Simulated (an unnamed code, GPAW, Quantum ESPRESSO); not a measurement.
# Angle-resolved view of the (100) face of CsCl-type BaZn (slab Ba3Zn2), part 4 of 8

Aim: the bands that angle-resolved photoemission would see on the (100) face of CsCl-type BaZn (slab Ba3Zn2), and the vacuum level.

unnamed code, Quantum ESPRESSO 7.5 and GPAW 26.7.0; DFT, PBEsol, plane-wave PAW, default files, scalar-relativistic (the session's first sound run).

So far, work function, upper face (eV): step 2 (relaxing the atoms, PBEsol) 2.53; step 3 (layer-resolved bands, DOS and potential, PBEsol) 2.50; step 4 (with spin–orbit coupling, PBEsol spin-orbit) 2.50; step 5 (with LDA) 2.64.

## 6. The same cell in Quantum ESPRESSO

This step: DFT, PBEsol, plane waves, ultrasoft GBRV pseudopotentials, scalar-relativistic (Quantum ESPRESSO 7.5).

The main run's cell is run in Quantum ESPRESSO, with other potentials, to see which digits hang on the program.

scf.in reads:

```
&control
  calculation = 'scf'
  prefix = 'pes'
  outdir = './tmp'
  pseudo_dir = './pp'
  tprnfor = .true.
/
&system
  ibrav = 0
  nat = 5
  ntyp = 2
  ecutwfc = 40.0
  ecutrho = 200.0
  occupations = 'smearing'
  nbnd = 46
  smearing = 'fd'
  degauss = 0.00367
/
&electrons
  conv_thr = 3e-08
  mixing_beta = 0.3
  electron_maxstep = 120
  mixing_mode = 'local-TF'
/
ATOMIC_SPECIES
Ba 137.3270 ba_pbesol_v1.uspp.F.UPF
Zn 65.3800 zn_pbesol_v1.uspp.F.UPF
CELL_PARAMETERS angstrom
 4.078513340 0.000000000 0.000000000
 0.000000000 4.078513340 0.000000000
 0.000000000 0.000000000 21.157026680
ATOMIC_POSITIONS crystal
Ba 1.000000000 1.000000000 0.680968120
Zn 0.500000000 0.500000000 0.597293840
Ba 1.000000000 1.000000000 0.500000000
Zn 0.500000000 0.500000000 0.402706160
Ba 1.000000000 1.000000000 0.319031880
K_POINTS automatic
10 10 1 0 0 0
```

Run with:

```bash
$ OMP_NUM_THREADS=1 mpirun -n 4 pw.x -nk 4 -in scf.in > scf.out
```

What it wrote:

```text
Program PWSCF v.7.5 starts

     This program is part of the open-source Quantum ESPRESSO suite
     for quantum simulation of materials; please cite
         "P. Giannozzi et al., J. Phys.:Condens. Matter 21 395502 (2009);
         "P. Giannozzi et al., J. Phys.:Condens. Matter 29 465901 (2017);
         "P. Giannozzi et al., J. Chem. Phys. 152 154105 (2020);
          URL
     in publications or presentations arising from this work. More details at

     Parallel version (MPI & OpenMP), running on       4 processor cores
     Number of MPI processes:                 4
     Threads/MPI process:                     1

     MPI processes distributed on     1 nodes
     30048 MiB available memory on the printing compute node when the environment starts

     Current dimensions of program PWSCF are:
     Max number of different atomic species (ntypx) = 10
     Max number of k-points (npk) =  40000
     Max angular momentum in pseudopotentials (lmaxx) =  4
     Message from routine setup:
     using ibrav=0 with symmetry is DISCOURAGED, use correct ibrav instead

     K-points division:     npool     =       4
     Subspace diagonalization in iterative solution of the eigenvalue problem:
     a serial algorithm will be used

     G-vector sticks info
     --------------------
     sticks:   dense  smooth     PW     G-vecs:    dense   smooth      PW
     Sum         949     749    221               113575    81133   13155

     Using Slab Decomposition

     bravais-lattice index     =            0
     lattice parameter (alat)  =       7.7073  a.u.
     unit-cell volume          =    2374.9529 (a.u.)^3
     number of atoms/cell      =            5
     number of atomic types    =            2
     number of electrons       =        70.00
     number of Kohn-Sham states=           46
     kinetic-energy cutoff     =      40.0000  Ry
     charge density cutoff     =     200.0000  Ry
     scf convergence threshold =      3.0E-08
     mixing beta               =       0.3000
     number of iterations used =            8  local-TF  mixing
     Exchange-correlation= SLA  PW   PSX  PSC
                           (   1   4  10   8   0   0   0)

     celldm(1)=   7.707273  celldm(2)=   0.000000  celldm(3)=   0.000000
     celldm(4)=   0.000000  celldm(5)=   0.000000  celldm(6)=   0.000000

     crystal axes: (cart. coord. in units of alat)
               a(1) = (   1.000000   0.000000   0.000000 )
               a(2) = (   0.000000   1.000000   0.000000 )
               a(3) = (   0.000000   0.000000   5.187436 )

     reciprocal axes: (cart. coord. in units 2 pi/alat)
               b(1) = (  1.000000  0.000000  0.000000 )
               b(2) = (  0.000000  1.000000  0.000000 )
               b(3) = (  0.000000  0.000000  0.192773 )

     PseudoPot. # 1 for Ba read from file:
     ./pp/ba_pbesol_v1.uspp.F.UPF
     Pseudo is Ultrasoft + core correction, Zval = 10.0
     Generated by new atomic code, or converted to UPF format
     Using radial grid of  907 points,  7 beta functions with:
                l(1) =   0
                l(2) =   0
                l(3) =   1
                l(4) =   1
                l(5) =   2
                l(6) =   2
                l(7) =   3
     Q(r) pseudized with  6 coefficients,  rinner =    1.700   1.700   1.700
                                                       1.700   1.700   1.700
                                                       1.700

     PseudoPot. # 2 for Zn read from file:
     ./pp/zn_pbesol_v1.uspp.F.UPF
     Pseudo is Ultrasoft, Zval = 20.0
     Generated by new atomic code, or converted to UPF format
     Using radial grid of  943 points,  6 beta functions with:
                l(1) =   0
                l(2) =   0
                l(3) =   1
                l(4) =   1
                l(5) =   2
                l(6) =   2
     Q(r) pseudized with  8 coefficients,  rinner =    1.100   1.100   1.100
                                                       1.100   1.100

     atomic species   valence    mass     pseudopotential
     Ba               10.00   137.32700     Ba( 1.00)
     Zn               20.00    65.38000     Zn( 1.00)

     16 Sym. Ops., with inversion, found

   Cartesian axes

     site n.     atom                  positions (alat units)
         1        Ba     tau(   1) = (   1.0000000   1.0000000   3.5324785  )
         2        Zn     tau(   2) = (   0.5000000   0.5000000   3.0984235  )
         3        Ba     tau(   3) = (   1.0000000   1.0000000   2.5937180  )
         4        Zn     tau(   4) = (   0.5000000   0.5000000   2.0890124  )
         5        Ba     tau(   5) = (   1.0000000   1.0000000   1.6549574  )

     number of k points=    21  Fermi-Dirac smearing, width (Ry)=  0.0037
                       cart. coord. in units 2pi/alat
        k(    1) = (   0.0000000   0.0000000   0.0000000), wk =   0.0200000
        k(    2) = (   0.0000000   0.1000000   0.0000000), wk =   0.0800000
        k(    3) = (   0.0000000   0.2000000   0.0000000), wk =   0.0800000
        k(    4) = (   0.0000000   0.3000000   0.0000000), wk =   0.0800000
        k(    5) = (   0.0000000   0.4000000   0.0000000), wk =   0.0800000
        k(    6) = (   0.0000000  -0.5000000   0.0000000), wk =   0.0400000
        k(    7) = (   0.1000000   0.1000000   0.0000000), wk =   0.0800000
        k(    8) = (   0.1000000   0.2000000   0.0000000), wk =   0.1600000
        k(    9) = (   0.1000000   0.3000000   0.0000000), wk =   0.1600000
        k(   10) = (   0.1000000   0.4000000   0.0000000), wk =   0.1600000
        k(   11) = (   0.1000000  -0.5000000   0.0000000), wk =   0.0800000
        k(   12) = (   0.2000000   0.2000000   0.0000000), wk =   0.0800000
        k(   13) = (   0.2000000   0.3000000   0.0000000), wk =   0.1600000
        k(   14) = (   0.2000000   0.4000000   0.0000000), wk =   0.1600000
        k(   15) = (   0.2000000  -0.5000000   0.0000000), wk =   0.0800000
        k(   16) = (   0.3000000   0.3000000   0.0000000), wk =   0.0800000
        k(   17) = (   0.3000000   0.4000000   0.0000000), wk =   0.1600000
        k(   18) = (   0.3000000  -0.5000000   0.0000000), wk =   0.0800000
        k(   19) = (   0.4000000   0.4000000   0.0000000), wk =   0.0800000
        k(   20) = (   0.4000000  -0.5000000   0.0000000), wk =   0.0800000
        k(   21) = (  -0.5000000  -0.5000000   0.0000000), wk =   0.0200000

     Dense  grid:   113575 G-vectors     FFT dimensions: (  36,  36, 180)

     Smooth grid:    81133 G-vectors     FFT dimensions: (  32,  32, 162)

[...]
End of self-consistent calculation

          k = 0.0000 0.0000 0.0000 ( 10089 PWs)   bands (ev):

  -122.3916-122.3916 -76.7080 -76.7080 -76.7002 -76.7002 -76.7002 -76.7002
   -25.4493 -25.4476 -24.9516 -10.9594 -10.7841 -10.3502 -10.3502 -10.3475
   -10.3475 -10.1072  -9.8869  -9.8869  -3.6582  -3.6497  -3.6363  -3.5962
    -3.5948  -3.5933  -3.5918  -3.5918  -3.5897  -3.5897  -1.7168  -0.8989
     1.4265   2.6467   3.5200   3.6399   3.7709   3.7933   3.9000   4.2658
     4.9516   4.9516   5.4856   5.6924   5.6924   6.5031

          k = 0.0000 0.1000 0.0000 ( 10147 PWs)   bands (ev):

  -122.3916-122.3916 -76.7080 -76.7080 -76.7002 -76.7002 -76.7002 -76.7002
   -25.4453 -25.4435 -24.9475 -10.9497 -10.7766 -10.4118 -10.4085 -10.3449
   -10.3422 -10.1008  -9.9494  -9.8812  -3.6517  -3.6443  -3.6333  -3.5995
    -3.5965  -3.5955  -3.5945  -3.5930  -3.5925  -3.5887  -1.5994  -0.8277
     1.5893   2.6334   3.5048   3.6882   3.8177   3.8756   3.9580   4.3617
     4.8907   5.0102   5.2956   5.6738   5.7980   6.6057

          k = 0.0000 0.2000 0.0000 ( 10151 PWs)   bands (ev):

  -122.3916-122.3916 -76.7080 -76.7080 -76.7003 -76.7003 -76.7002 -76.7002
   -25.4346 -25.4329 -24.9368 -10.9240 -10.7569 -10.5675 -10.5627 -10.3309
   -10.3281 -10.1073 -10.0841  -9.8661  -3.6429  -3.6335  -3.6180  -3.6096
    -3.6071  -3.6001  -3.6000  -3.5969  -3.5892  -3.5859  -1.2782  -0.6595
     2.0266   2.5664   3.2306   3.8298   3.9317   4.0942   4.0984   4.6192
     4.9168   5.1662   5.2663   5.5482   6.0536   6.1578

          k = 0.0000 0.3000 0.0000 ( 10134 PWs)   bands (ev):

  -122.3916-122.3916 -76.7080 -76.7080 -76.7003 -76.7003 -76.7002 -76.7002
   -25.4214 -25.4198 -24.9234 -10.8923 -10.7595 -10.7433 -10.7233 -10.3134
   -10.3105 -10.2921 -10.0634  -9.8474  -3.6396  -3.6277  -3.6252  -3.6128
    -3.6094  -3.6060  -3.5974  -3.5936  -3.5921  -3.5703  -0.8279  -0.4913
     2.4881   2.4932   2.7955   4.0081   4.0392   4.1829   4.3288   4.8765
     5.1279   5.2654   5.3379   5.4818   5.6153   6.4489

          k = 0.0000 0.4000 0.0000 ( 10176 PWs)   bands (ev):

  -122.3916-122.3916 -76.7080 -76.7080 -76.7003 -76.7003 -76.7002 -76.7002
[...]
5.0006   5.1067   5.3817   5.4120   5.6275   6.3358

          k = 0.0000-0.5000 0.0000 ( 10152 PWs)   bands (ev):

  -122.3916-122.3916 -76.7080 -76.7080 -76.7003 -76.7003 -76.7002 -76.7002
[...]
4.8891   4.8995   5.3566   5.4511   5.7181   6.3954

          k = 0.1000 0.1000 0.0000 ( 10129 PWs)   bands (ev):

  -122.3916-122.3916 -76.7080 -76.7080 -76.7002 -76.7002 -76.7002 -76.7002
[...]
4.6783   5.1897   5.2028   5.5481   5.8311   6.6533

          k = 0.1000 0.2000 0.0000 ( 10133 PWs)   bands (ev):

  -122.3916-122.3916 -76.7080 -76.7080 -76.7003 -76.7003 -76.7002 -76.7002
[...]
4.7044   5.0991   5.2919   5.4321   5.9397   6.1955

          k = 0.1000 0.3000 0.0000 ( 10151 PWs)   bands (ev):

  -122.3916-122.3916 -76.7080 -76.7080 -76.7003 -76.7003 -76.7002 -76.7002
[...]
4.8533   5.0754   5.4820   5.5641   5.6707   6.2222

          k = 0.1000 0.4000 0.0000 ( 10168 PWs)   bands (ev):

  -122.3916-122.3916 -76.7080 -76.7080 -76.7003 -76.7003 -76.7002 -76.7002
[...]
4.7568   4.9968   5.2928   5.6595   5.7674   6.5267

          k = 0.1000-0.5000 0.0000 ( 10172 PWs)   bands (ev):

  -122.3916-122.3916 -76.7080 -76.7080 -76.7003 -76.7003 -76.7002 -76.7002
[...]
4.8504   4.9780   5.2011   5.6419   5.7588   6.7662

          k = 0.2000 0.2000 0.0000 ( 10107 PWs)   bands (ev):

  -122.3916-122.3916 -76.7080 -76.7080 -76.7003 -76.7003 -76.7003 -76.7003
[...]
4.8619   4.9279   5.0161   5.6046   5.8197   6.1185

          k = 0.2000 0.3000 0.0000 ( 10141 PWs)   bands (ev):

  -122.3916-122.3916 -76.7080 -76.7080 -76.7003 -76.7003 -76.7003 -76.7003
[...]
4.8798   5.2166   5.4409   5.7242   5.7823   6.0493

          k = 0.2000 0.4000 0.0000 ( 10163 PWs)   bands (ev):

  -122.3916-122.3916 -76.7080 -76.7080 -76.7003 -76.7003 -76.7003 -76.7003
[...]
4.8112   5.2329   5.4758   5.7116   5.8633   6.5010

          k = 0.2000-0.5000 0.0000 ( 10152 PWs)   bands (ev):

  -122.3916-122.3916 -76.7080 -76.7080 -76.7003 -76.7003 -76.7003 -76.7003
[...]
4.7618   5.1637   5.3755   5.6458   5.8273   6.8225

          k = 0.3000 0.3000 0.0000 ( 10141 PWs)   bands (ev):

  -122.3916-122.3916 -76.7080 -76.7080 -76.7003 -76.7003 -76.7003 -76.7003
[...]
5.2129   5.4385   5.4616   5.9069   6.1517   6.3771

          k = 0.3000 0.4000 0.0000 ( 10160 PWs)   bands (ev):

  -122.3916-122.3916 -76.7080 -76.7080 -76.7003 -76.7003 -76.7003 -76.7003
[...]
5.3112   5.4765   5.5601   5.8789   6.3638   6.6126

          k = 0.3000-0.5000 0.0000 ( 10156 PWs)   bands (ev):

  -122.3916-122.3916 -76.7080 -76.7080 -76.7003 -76.7003 -76.7003 -76.7003
[...]
5.0499   5.3852   5.4201   5.8794   6.4324   6.7417

          k = 0.4000 0.4000 0.0000 ( 10107 PWs)   bands (ev):

  -122.3916-122.3916 -76.7080 -76.7080 -76.7003 -76.7003 -76.7003 -76.7003
[...]
5.5768   5.5879   5.8085   5.9346   6.7176   6.9868

          k = 0.4000-0.5000 0.0000 ( 10134 PWs)   bands (ev):

  -122.3916-122.3916 -76.7080 -76.7080 -76.7003 -76.7003 -76.7003 -76.7003
   -25.3694 -25.3679 -24.8706 -10.8550 -10.8494 -10.7960 -10.7937 -10.7812
   -10.6397 -10.3955 -10.3356  -9.9811  -3.6260  -3.6147  -3.6121  -3.6030
    -3.5984  -3.5980  -3.5980  -3.5610  -3.5336  -3.5330  -0.3032   0.2009
     2.2884   2.3098   2.3502   2.9603   3.0637   4.3447   4.4713   5.3034
     5.3402   5.7058   5.8107   5.9614   6.5184   7.2044

          k =-0.5000-0.5000 0.0000 ( 10140 PWs)   bands (ev):

  -122.3916-122.3916 -76.7080 -76.7080 -76.7003 -76.7003 -76.7003 -76.7003
   -25.3655 -25.3639 -24.8666 -10.8450 -10.8450 -10.8397 -10.8397 -10.7768
   -10.6333 -10.3854 -10.3854  -9.9748  -3.6271  -3.6125  -3.6125  -3.6023
    -3.5990  -3.5958  -3.5958  -3.5586  -3.5282  -3.5274  -0.3322   0.2734
     2.2110   2.2110   2.2220   3.0363   3.0363   4.0644   4.4825   5.5176
     5.5176   5.7805   5.9167   5.9167   6.1949   7.5289

     the Fermi energy is     3.2314 ev

!    total energy              =   -1132.99986428 Ry
     estimated scf accuracy    <          2.8E-09 Ry
     smearing contrib. (-TS)   =      -0.00250386 Ry
     internal energy E=F+TS    =   -1132.99736042 Ry

     The total energy is F=E-TS. E is the sum of the following terms:
     one-electron contribution =   -3244.93966216 Ry
     hartree contribution      =    1626.67410042 Ry
     xc contribution           =    -165.93096580 Ry
     ewald contribution        =     651.19916712 Ry

     convergence has been achieved in  16 iterations

     negative rho (up, down):  2.650E-01 0.000E+00

     Forces acting on atoms (cartesian axes, Ry/au):

     atom    1 type  1   force =     0.00000000    0.00000000    0.00106582
     atom    2 type  2   force =     0.00000000    0.00000000   -0.00021429
     atom    3 type  1   force =     0.00000000    0.00000000    0.00000000
     atom    4 type  2   force =     0.00000000    0.00000000    0.00021429
     atom    5 type  1   force =     0.00000000    0.00000000   -0.00106582

     Total force =     0.001537     Total SCF correction =     0.000375
     SCF correction compared to forces is large: reduce conv_thr to get better values

     XML data file, charge density, pseudopotentials, collected wavefunctions

     Called by init_run:

     Called by electrons:

     Called by c_bands:

     Called by *egterg:

     Called by h_psi:

     General routines

     Parallel routines

=------------------------------------------------------------------------------=
   JOB DONE.
=------------------------------------------------------------------------------=
```

Numbers from this step:

```
free energy  : -15415.2485 eV
Fermi energy : 3.231 eV
```

## 7. Quantum ESPRESSO: planar potential

pp.x writes the bare plus Hartree potential and average.x takes its planar mean, whose flat part in the vacuum is the vacuum level.

pp.in reads:

```
&inputpp
  prefix = 'pes'
  outdir = './tmp'
  filplot = 'v.dat'
  plot_num = 11
/
```

average.in reads:

```
1
v.dat
1.0
400
3
3.779
```

Run with:

```bash
$ OMP_NUM_THREADS=1 pp.x -in pp.in > pp.out
$ OMP_NUM_THREADS=1 average.x < average.in > average.out
```

What it wrote:

```text
[banner, memory and clock lines left out]
Program POST-PROC v.7.5 starts

          URL

     ./tmp/pes.save/

     IMPORTANT: XC functional enforced from input :
     Exchange-correlation= PBESOL
                           (   1   4  10   8   0   0   0)
     Any further DFT definition will be discarded
     Please, verify this is what you really want

     G-vector sticks info

     Check: negative core charge=   -0.000001

     negative rho (up, down):  2.650E-01 0.000E+00

     Calling punch_plot, plot_num =  11
     Writing data to file  v.dat
     Message from routine chdens:
     namelist plot not found or invalid, exiting
```

This step gave:

| Quantity | Value |
| --- | --- |
| work function, upper face | 2.503 eV |
| work function, lower face | 2.503 eV |

The planar mean, electrostatic potential oscillates, so the rows of the table below give means over windows of 1.59 Å about each position, cut where the curve ends. Its maxima inside the range that stand out by 2 % of the span (Å: eV): 7.8: -2.51, 9.4: -0.675, 11.8: -0.675, 13.4: -2.51. Its minima: 6.7: -6.21, 8.5: -4.21, 10.6: -5.97, 12.7: -4.21, 14.4: -6.21.

From the Fermi level. Planar mean, electrostatic potential against z; means over each step:

z (Å), planar mean, electrostatic potential (eV) and a bar from the least value:
```
     0.80       2.50 ##############################
     2.39       2.48 ##############################
     3.98       2.21 #############################
     5.57      -1.13 ###############
     7.16      -4.75 
     8.75      -2.72 ########
    10.34      -4.59 #
    11.93      -2.43 ##########
    13.52      -4.00 ###
    15.11      -3.37 ######
    16.70       1.86 ###########################
    18.29       2.46 ##############################
    19.88       2.50 ##############################
```

(Part 4 of 8 ends here.)

[Logs are printed without paths, hosts, clocks, repeated set-up lines and the standing remarks that a program may print on its own settings, such as how far it seeks lower states.]

[Hosts, paths, dates, database ids (printed as entryN), source tags and the programs' standing remarks are cut or masked in the printed files.]

[Maps of the electrostatic potential energy from the unnamed code leave out the sawtooth potential of an applied field or a dipole correction, so their vacuum need not be flat; work functions include it.]
